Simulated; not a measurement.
# Preparing AlBO3 (R-3c) as a host crystal, part 2 of 2

Before any defect goes in: AlBO3 (R-3c) at rest, and how it screens a charge.

Plane-wave PAW DFT, PBEsol; relaxation of the host's cell and atoms (the session's first sound run).

So far. Step 3 (Dielectric tensors of the host): The principal values of the electronic dielectric tensor are 3.06, 3.35 and 3.35. The principal values of the static dielectric tensor are 8.51, 8.63 and 8.63.

### 4. Defect free supercell relaxed in its symmetry

This cell, the one that will hold the defects, is built from the relaxed host. Its coarser k-points can move the atoms a little, so it is relaxed from the symmetric sites, as the reference for the test of stability.

This step: plane-wave PAW DFT, PBEsol; relaxation of the defect-free supercell in its symmetry.

System of this step: AlBO3 (R-3c). The cell holds 80 atoms: 16 Al, 16 B and 48 O. Its edges and angles: a = 10.516 Å, b = 10.516 Å, c = 10.516 Å, α = 50.4°, β = 50.4°, γ = 50.4°.

The input, pristine.symmetric/input.yaml:

```yaml
crystal:
  lattice:
    - [4.4753042491, 2.5838181129, 9.1582650571]
    - [-4.4753042491, 2.5838181129, 9.1582650571]
    - [0.0, -5.1676362259, 9.1582650571]
  atoms:
    - { symbol: Al, position: [0.0, 0.0, 0.0] }
    - { symbol: Al, position: [0.25, 0.25, 0.25] }
    - { symbol: B, position: [0.125, 0.125, 0.125] }
    - { symbol: B, position: [0.375, 0.375, 0.375] }
    - { symbol: O, position: [0.125, 0.4706316314, 0.2793683686] }
    - { symbol: O, position: [0.4706316314, 0.2793683686, 0.125] }
    - { symbol: O, position: [0.2206316314, 0.375, 0.0293683686] }
    - { symbol: O, position: [0.375, 0.0293683686, 0.2206316314] }
    - { symbol: O, position: [0.0293683686, 0.2206316314, 0.375] }
    - { symbol: O, position: [0.2793683686, 0.125, 0.4706316314] }
    - { symbol: Al, position: [0.0, 0.0, 0.5] }
    - { symbol: Al, position: [0.25, 0.25, 0.75] }
    - { symbol: B, position: [0.125, 0.125, 0.625] }
    - { symbol: B, position: [0.375, 0.375, 0.875] }
    - { symbol: O, position: [0.125, 0.4706316314, 0.7793683686] }
    - { symbol: O, position: [0.4706316314, 0.2793683686, 0.625] }
    - { symbol: O, position: [0.2206316314, 0.375, 0.5293683686] }
    - { symbol: O, position: [0.375, 0.0293683686, 0.7206316314] }
    - { symbol: O, position: [0.0293683686, 0.2206316314, 0.875] }
    - { symbol: O, position: [0.2793683686, 0.125, 0.9706316314] }
    - { symbol: Al, position: [0.0, 0.5, 0.0] }
    - { symbol: Al, position: [0.25, 0.75, 0.25] }
    - { symbol: B, position: [0.125, 0.625, 0.125] }
    - { symbol: B, position: [0.375, 0.875, 0.375] }
    - { symbol: O, position: [0.125, 0.9706316314, 0.2793683686] }
    - { symbol: O, position: [0.4706316314, 0.7793683686, 0.125] }
    - { symbol: O, position: [0.2206316314, 0.875, 0.0293683686] }
    - { symbol: O, position: [0.375, 0.5293683686, 0.2206316314] }
    - { symbol: O, position: [0.0293683686, 0.7206316314, 0.375] }
    - { symbol: O, position: [0.2793683686, 0.625, 0.4706316314] }
    - { symbol: Al, position: [0.0, 0.5, 0.5] }
    - { symbol: Al, position: [0.25, 0.75, 0.75] }
    - { symbol: B, position: [0.125, 0.625, 0.625] }
    - { symbol: B, position: [0.375, 0.875, 0.875] }
    - { symbol: O, position: [0.125, 0.9706316314, 0.7793683686] }
    - { symbol: O, position: [0.4706316314, 0.7793683686, 0.625] }
    - { symbol: O, position: [0.2206316314, 0.875, 0.5293683686] }
    - { symbol: O, position: [0.375, 0.5293683686, 0.7206316314] }
    - { symbol: O, position: [0.0293683686, 0.7206316314, 0.875] }
    - { symbol: O, position: [0.2793683686, 0.625, 0.9706316314] }
    - { symbol: Al, position: [0.5, 0.0, 0.0] }
    - { symbol: Al, position: [0.75, 0.25, 0.25] }
    - { symbol: B, position: [0.625, 0.125, 0.125] }
    - { symbol: B, position: [0.875, 0.375, 0.375] }
    - { symbol: O, position: [0.625, 0.4706316314, 0.2793683686] }
    - { symbol: O, position: [0.9706316314, 0.2793683686, 0.125] }
    - { symbol: O, position: [0.7206316314, 0.375, 0.0293683686] }
    - { symbol: O, position: [0.875, 0.0293683686, 0.2206316314] }
    - { symbol: O, position: [0.5293683686, 0.2206316314, 0.375] }
    - { symbol: O, position: [0.7793683686, 0.125, 0.4706316314] }
    - { symbol: Al, position: [0.5, 0.0, 0.5] }
    - { symbol: Al, position: [0.75, 0.25, 0.75] }
    - { symbol: B, position: [0.625, 0.125, 0.625] }
    - { symbol: B, position: [0.875, 0.375, 0.875] }
    - { symbol: O, position: [0.625, 0.4706316314, 0.7793683686] }
    - { symbol: O, position: [0.9706316314, 0.2793683686, 0.625] }
    - { symbol: O, position: [0.7206316314, 0.375, 0.5293683686] }
    - { symbol: O, position: [0.875, 0.0293683686, 0.7206316314] }
    - { symbol: O, position: [0.5293683686, 0.2206316314, 0.875] }
    - { symbol: O, position: [0.7793683686, 0.125, 0.9706316314] }
    - { symbol: Al, position: [0.5, 0.5, 0.0] }
    - { symbol: Al, position: [0.75, 0.75, 0.25] }
    - { symbol: B, position: [0.625, 0.625, 0.125] }
    - { symbol: B, position: [0.875, 0.875, 0.375] }
    - { symbol: O, position: [0.625, 0.9706316314, 0.2793683686] }
    - { symbol: O, position: [0.9706316314, 0.7793683686, 0.125] }
    - { symbol: O, position: [0.7206316314, 0.875, 0.0293683686] }
    - { symbol: O, position: [0.875, 0.5293683686, 0.2206316314] }
    - { symbol: O, position: [0.5293683686, 0.7206316314, 0.375] }
    - { symbol: O, position: [0.7793683686, 0.625, 0.4706316314] }
    - { symbol: Al, position: [0.5, 0.5, 0.5] }
    - { symbol: Al, position: [0.75, 0.75, 0.75] }
    - { symbol: B, position: [0.625, 0.625, 0.625] }
    - { symbol: B, position: [0.875, 0.875, 0.875] }
    - { symbol: O, position: [0.625, 0.9706316314, 0.7793683686] }
    - { symbol: O, position: [0.9706316314, 0.7793683686, 0.625] }
    - { symbol: O, position: [0.7206316314, 0.875, 0.5293683686] }
    - { symbol: O, position: [0.875, 0.5293683686, 0.7206316314] }
    - { symbol: O, position: [0.5293683686, 0.7206316314, 0.875] }
    - { symbol: O, position: [0.7793683686, 0.625, 0.9706316314] }
basis:
  ecutwfc: 420
  xc_grid: 2
hamiltonian:
  xc: pbesol
kpoints:
  mp_grid: { grid: [1, 1, 1] }
scf:
  occupations: { method: fermi_dirac, width: 0.01 }
  max_iter: 100
  lower_state_search: "off"
output:
  forces: true
relax:
  f_tol: 0.015
  max_steps: 60
  escape_saddle: false
checkpoint:
  write: "../pristine.symmetric.run"
  compress: false
  write_wavefunctions: false
  write_every: 100000
```

Run with:

```bash
$ dft run input.yaml --threads 32 --pin off --max-ram 131891MiB --backend cuda --events-out ev --progress --plain --runs-dir out
```

Numbers of over 12 decimals in the logs are rounded to 6 here.

The log of the run:

```text
[...]
device memory: the entry about to start is reckoned to put 2.9 GiB on a device that reports 182.5 GiB free
GPU FFT provider: cuFFT
GPU libraries: cuBLAS 13.8.1, cuFFT 12.4.0, cuSOLVER 12.3.2
GPU matrix products: emulated (plane waves: as basis.precision tells), large ones in fixed point in workspaces of 1.00 GiB
Crystal: 80 atoms, lattice volume = 635.403 Å³
Basis set: ecut = 420 eV, 12439 PW (Γ), exchange–correlation on 144×144×144 points (8 copies of the dense FFT grid, shifted against one another)
Bands: 272, of which v1, the nominal top of the filled ones, is band 192 counted from 1 (191 counted from 0)
Symmetry: 96 space group operations
[...]
k-points: 1
[...]
GPU buffer pool allocated for 373248 grid points (all kernels)
GPU transforms: local potential and band sums: pruned to the plane-wave sphere, on 72×72×72
[...]
SCF iter   1: F=—  HF=-37855.672728 eV  |Δ(HF+E_count)|=         —  Δρ=1.40e-2  dr2=9.01e-1  Hψ=1162
[...]
SCF iter   6: F=-37855.393597 eV  HF=-37855.393597 eV  |Δ(HF+E_count)|=   8.09e-7  Δρ=2.14e-6  dr2=2.90e-8  Hψ=601
SCF 1 converged in 6 iterations: F = -37855.393597 eV  dr2 = 2.90e-8
[...]
relax step   1: F+E_penalty+E_count = -37855.39359652 eV  Δ(F+E_penalty+E_count) = +0.000e0 eV  max|allowed force component| = 2.932e-2 eV/Å  Δτ_max = 0.0000 Å  (6 SCF iters, dr2 threshold 5.63e-6 eV, accepted)
[...]
SCF iter   3: F=-37855.393937 eV  HF=-37855.393937 eV  |Δ(HF+E_count)|=   5.46e-6  Δρ=5.03e-6  dr2=6.41e-8  Hψ=998
SCF 2 converged in 3 iterations: F = -37855.393937 eV  dr2 = 6.41e-8
relax step   2: F+E_penalty+E_count = -37855.39393740 eV  Δ(F+E_penalty+E_count) = -3.409e-4 eV  max|allowed force component| = 1.264e-2 eV/Å  Δτ_max = 0.0003 Å  (3 SCF iters, accepted)
SCF converged after 3 iterations
Free energy (F): -37855.393937 eV
[...]
Internal energy: -37855.393937 eV  (E = F + TS)
E sigma→0 (E₀):  -37855.393937 eV
Fermi energy:    10.223051 eV
[...]
--- Forces (eV/Å), atoms counted from 1 ---
  atom   1  Al    -0.00000000    -0.00000000    -0.00000000
  atom   2  Al    -0.00000000    -0.00000000    -0.00000000
  atom   3  B      0.00000000    -0.00000000     0.00000000
  atom   4  B     -0.00000000    -0.00000000    -0.00000000
  atom   5  O      0.00631872    -0.01094434    -0.00000000
  atom   6  O     -0.01263743    -0.00000000    -0.00000000
  [... 74 more lines of this table ...]
  max |Σ_I F_I| component: 4.34e-17 eV/Å
--- Relaxed structure (2 steps of the walk, 2 accepted, 0 SCFs on fresh bases) ---
  F+E_penalty+E_count = -37855.39393740 eV   max|allowed force component| = 1.264e-2 eV/Å
  atoms:
    - { symbol: Al, position: [0, 0, 0] }
    - { symbol: Al, position: [0.250000, 0.250000, 0.250000] }
    - { symbol: B, position: [0.125000, 0.125000, 0.125000] }
    - { symbol: B, position: [0.375000, 0.375000, 0.375000] }
    - { symbol: O, position: [0.125000, 0.470594, 0.279406] }
    - { symbol: O, position: [0.470594, 0.279406, 0.125] }
  [... 74 more lines of this table ...]
```

Elapsed: 1.9 s, on 1 × NVIDIA GB200 with 32 threads of Arm Neoverse V2, shared host; peak memory 1.2 GiB.

No atom moved by 0.005 Å in the relaxation.

### 5. Defect free supercell relaxed from displaced atoms

This step: plane-wave PAW DFT, PBEsol; relaxation of the defect-free supercell from random displacements, a test of the host's stability.

pristine.rattled/input.yaml, as its differences from pristine.symmetric/input.yaml of step 4:

```diff
@@ -101,6 +101,6 @@
   f_tol: 0.015
-  max_steps: 60
-  escape_saddle: false
+  max_steps: 120
+  random_displacement: { amplitude: 0.06, seed: 5124 }
 checkpoint:
-  write: "../pristine.symmetric.run"
+  write: "../pristine.rattled.run"
   compress: false
```

The log of the run:

```text
[...]
GPU FFT provider: cuFFT
GPU libraries: cuBLAS 13.8.1, cuFFT 12.4.0, cuSOLVER 12.3.2
[...]
Crystal: 80 atoms, lattice volume = 635.403 Å³
Basis set: ecut = 420 eV, 12439 PW (Γ), exchange–correlation on 144×144×144 points (8 copies of the dense FFT grid, shifted against one another)
Bands: 272, of which v1, the nominal top of the filled ones, is band 192 counted from 1 (191 counted from 0)
Symmetry: 1 space group operations
k-points: 1
[...]
GPU buffer pool allocated for 373248 grid points (all kernels)
[...]
SCF iter   1: F=—  HF=-37851.739497 eV  |Δ(HF+E_count)|=         —  Δρ=1.40e-2  dr2=8.90e-1  Hψ=1317
[...]
SCF iter   6: F=-37851.461320 eV  HF=-37851.461320 eV  |Δ(HF+E_count)|=   5.46e-6  Δρ=1.51e-5  dr2=7.97e-7  Hψ=889
SCF 1 converged in 6 iterations: F = -37851.461320 eV  dr2 = 7.97e-7
[...]
relax step   1: F+E_penalty+E_count = -37851.46132028 eV  Δ(F+E_penalty+E_count) = +0.000e0 eV  max|allowed force component| = 4.756e0 eV/Å  Δτ_max = 0.0000 Å  (6 SCF iters, dr2 threshold 5.63e-6 eV, accepted)
[...]
relax step   2: F+E_penalty+E_count = -37854.19018452 eV  Δ(F+E_penalty+E_count) = -2.729e0 eV  max|allowed force component| = 2.490e0 eV/Å  Δτ_max = 0.0815 Å  (6 SCF iters, dr2 threshold 1.00e-4 eV, accepted)
relax step   3: F+E_penalty+E_count = -37855.39262472 eV  Δ(F+E_penalty+E_count) = -1.202e0 eV  max|allowed force component| = 3.818e-2 eV/Å  Δτ_max = 0.0623 Å  (5 SCF iters, dr2 threshold 1.00e-4 eV, accepted)
relax step   4: F+E_penalty+E_count = -37855.39263374 eV  Δ(F+E_penalty+E_count) = -9.022e-6 eV  max|allowed force component| = 3.861e-2 eV/Å  Δτ_max = 0.0000 Å  (4 SCF iters, accepted)
SCF iter   1: F=—  HF=-37855.392424 eV  |Δ(HF+E_count)|=         —  Δρ=4.54e-4  dr2=8.15e-4  Hψ=517
[...]
SCF iter   5: F=-37855.394014 eV  HF=-37855.394014 eV  |Δ(HF+E_count)|=   1.27e-7  Δρ=4.33e-6  dr2=9.23e-8  Hψ=801
SCF 5 converged in 5 iterations: F = -37855.394014 eV  dr2 = 9.23e-8
relax step   5: F+E_penalty+E_count = -37855.39401428 eV  Δ(F+E_penalty+E_count) = -1.381e-3 eV  max|allowed force component| = 1.297e-3 eV/Å  Δτ_max = 0.0039 Å  (5 SCF iters, accepted)
SCF converged after 5 iterations
Free energy (F): -37855.394014 eV
[...]
Internal energy: -37855.394014 eV  (E = F + TS)
E sigma→0 (E₀):  -37855.394014 eV
Fermi energy:    10.221793 eV
[...]
--- Forces (eV/Å), atoms counted from 1 ---
  atom   1  Al    -0.00032623    -0.00052972     0.00057777
  atom   2  Al     0.00012782    -0.00009755    -0.00003154
  atom   3  B      0.00042823     0.00002349    -0.00015066
  atom   4  B     -0.00035175    -0.00016040     0.00019522
  atom   5  O     -0.00022624    -0.00020071     0.00085255
  atom   6  O     -0.00035521     0.00027817     0.00007494
  [... 74 more lines of this table ...]
  max |Σ_I F_I| component: 7.01e-5 eV/Å
--- Relaxed structure (5 steps of the walk, 5 accepted, 0 SCFs on fresh bases) ---
  F+E_penalty+E_count = -37855.39401428 eV   max|allowed force component| = 1.297e-3 eV/Å
  atoms:
    - { symbol: Al, position: [-0.000279, 0.000513, -0.000264] }
    - { symbol: Al, position: [0.249716, 0.250518, 0.249741] }
    - { symbol: B, position: [0.124720, 0.125526, 0.124732] }
    - { symbol: B, position: [0.374725, 0.375510, 0.374738] }
    - { symbol: O, position: [0.124715, 0.471077, 0.279171] }
    - { symbol: O, position: [0.470284, 0.279949, 0.124746] }
  [... 74 more lines of this table ...]
```

It took 2.9 s on 1 × NVIDIA GB200 with 32 threads; peak memory 1.2 GiB.

Relaxation path:

| step | energy less that of the first step (eV) | largest force component (eV/Å) |
| --- | --- | --- |
| 1 | 0.0000 | 4.7556 |
| 2 | -2.7289 | 2.4895 |
| 3 | -3.9313 | 0.0382 |
| 4 | -3.9313 | 0.0386 |
| 5 | -3.9327 | 0.0013 |

The relaxation ends 49 meV an atom lower than the displaced start, with a largest force component of 0.0013 eV/Å.

### 6. Summary of results

```
primitive cell vectors, lengths                                      : 5.258, 5.258, 5.258 Å
electronic dielectric constant                                       : principal values (3.06, 3.35, 3.35)
static dielectric constant                                           : principal values (8.51, 8.63, 8.63)
gap on the k-mesh of the response run (PBEsol)                       : 5.82 eV
supercell relaxed in its symmetry less the displaced and relaxed one : 0.000 eV
```

**Reading.** Step 5: The energy fell by 3.933 eV from the randomly displaced start; the atoms end within 0.005 Å of the sites as typed, once the mean shift is taken out. The displaced cell ends within 0.01 eV of the symmetric one relaxed in its symmetry, so no lower structure shows in this supercell. The k-mesh can miss the band edges, so this gap is an upper bound at this level. All at zero temperature.

[Logs are printed without paths, hosts, clocks, repeated set-up lines and the standing remarks that a program may print on its own settings, such as how far it seeks lower states.]

[Hosts, paths, dates, database ids (printed as entryN), source tags and the programs' standing remarks are cut or masked in the printed files.]

[Runs of the host that timed out are not shown.]

[For some hosts the program warned that the k-mesh of the response run may be too coarse for force constants and the static dielectric constant; such warnings are not always shown.]
